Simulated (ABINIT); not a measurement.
A series of runs on WSe2 (P6_3/mmc).

The database entry behind the starting cell differs from later determinations by our own check (a about 0.2 % long), so it need not match the best structure at ambient conditions.

It takes space group P6_3/mmc (No. 194, hexagonal). The conventional cell has a = 3.290 Å, b = 3.290 Å, c = 12.970 Å, α = 90.00°, β = 90.00°, γ = 120.00°. W has 6 Se at 2.53 Å nearest. Se has 3 W at 2.53 Å nearest. Farther neighbours and most contacts between anions are not listed.

```
W Se
1.0
     3.29000    0.00000    0.00000
    -1.64500    2.84922    0.00000
     0.00000    0.00000   12.97000
W Se
2 4
Direct
  0.33333 0.66667 0.25000
  0.66667 0.33333 0.75000
  0.33333 0.66667 0.62100
  0.66667 0.33333 0.12100
  0.33333 0.66667 0.87900
  0.66667 0.33333 0.37900
```

The cell and positions come from the Crystallography Open Database and are kept as given unless a step says otherwise. Spin-orbit coupling is left out unless a run names it.

G0W0 on PBE (3×3×1 mesh, Godby-Needs plasmon pole), bands and screening cutoff raised together. Program: ABINIT 10.8.3.

```
                             run  1000 / bands  G0W0 gap (eV)
620 bands, screening to 201.4 eV         1.613          1.855
  446 bands, screening to 157 eV         2.242          1.860
321 bands, screening to 120.8 eV         3.115          1.859
 230 bands, screening to 90.6 eV         4.348          1.862
 131 bands, screening to 50.3 eV         7.634          1.857
```

**Question.** Fit the values against 1000 / bands by a straight line and predict the withheld run, 172 bands, screening to 68.6 eV (1000 / bands = 5.814). How good is the prediction?

Least squares: the means are x = 3.79 and y = 1.859 eV; Σ(x − x̄)(y − ȳ) = 0.001148 and Σ(x − x̄)² = 22.68, so the slope is 5.061e-05.

G0W0: 1.858 +0.00005 x eV, with an r.m.s. residual of 0.002 eV. It predicts 1.859 eV; the run gave 1.860 eV, a miss of +0.001 eV, 14 % of the range of the series. The form holds roughly.

With all rows in place the slope between neighbours lies between -0.001649 and +0.007946, so the series is no line and its intercept is not to be trusted.

Limits: not at the basis limit; no spin-orbit coupling; coarse k mesh.

Measured cost of this study's runs, whether or not they are used above (ABINIT, PBE, WSe2, 6 atoms, cutoff 58 Ha), on shared hosts:

| run | k-mesh | bands | screening cutoff | frequencies | hardware | wall time |
| --- | --- | --- | --- | --- | --- | --- |
| SCF | 6×6×2 | – | – | – | 4 MPI ranks of Arm Neoverse V1 | 5.3 min |
| states at fixed density | 3×3×1 | 682 | – | – | 3 MPI ranks of Arm Neoverse V1 | 28 min |
| screening | 3×3×1 | 131 | 1.9 Ha | plasmon pole | 4 MPI ranks of Arm Neoverse V1 | 82 s |
| G0W0 self-energy | 3×3×1 | 131 | 1.9 Ha | plasmon pole | 4 MPI ranks of Arm Neoverse V1 | 11 s |
| screening | 3×3×1 | 172 | 2.5 Ha | plasmon pole | 4 MPI ranks of Arm Neoverse V1 | 2.1 min |
| G0W0 self-energy | 3×3×1 | 172 | 2.5 Ha | plasmon pole | 4 MPI ranks of Arm Neoverse V1 | 12 s |
| screening | 3×3×1 | 230 | 3.3 Ha | plasmon pole | 4 MPI ranks of Arm Neoverse V1 | 3.1 min |
| G0W0 self-energy | 3×3×1 | 230 | 3.3 Ha | plasmon pole | 4 MPI ranks of Arm Neoverse V1 | 16 s |
| screening | 3×3×1 | 321 | 4.4 Ha | plasmon pole | 4 MPI ranks of Arm Neoverse V1 | 4.9 min |
| G0W0 self-energy | 3×3×1 | 321 | 4.4 Ha | plasmon pole | 4 MPI ranks of Arm Neoverse V1 | 24 s |
| screening | 3×3×1 | 446 | 5.8 Ha | plasmon pole | 4 MPI ranks of Arm Neoverse V1 | 7.9 min |
| G0W0 self-energy | 3×3×1 | 446 | 5.8 Ha | plasmon pole | 4 MPI ranks of Arm Neoverse V1 | 56 s |
| screening | 3×3×1 | 620 | 7.4 Ha | plasmon pole | 4 MPI ranks of Arm Neoverse V1 | 13 min |
| G0W0 self-energy | 3×3×1 | 620 | 7.4 Ha | plasmon pole | 4 MPI ranks of Arm Neoverse V1 | 2.2 min |

Each time is that of one step. Some steps read the files of earlier runs, which need not all be listed here.

[Paths, hosts, dates, memory and timing lines, banners, echoed tables and standing remarks are left out of the program output.]

[Logs are printed without paths, hosts, clocks, repeated set-up lines and the standing remarks that a program may print on its own settings, such as how far it seeks lower states.]

[Runs of the session that timed out or met a known fault of the program may be left out.]

[Hosts, paths, dates, database ids (printed as entryN), source tags and the programs' standing remarks are cut or masked in the printed files.]

[G0W0 gaps are taken among the corrected bands and points alone; a level outside them can change the order at an edge.]

[Where the unnamed code stands beside ABINIT at settings called matched, ABINIT's density can come from a denser mesh and the files from another edition; pairs whose starting gaps differed by over 0.03 eV were left out, so agreement reads better than it is.]
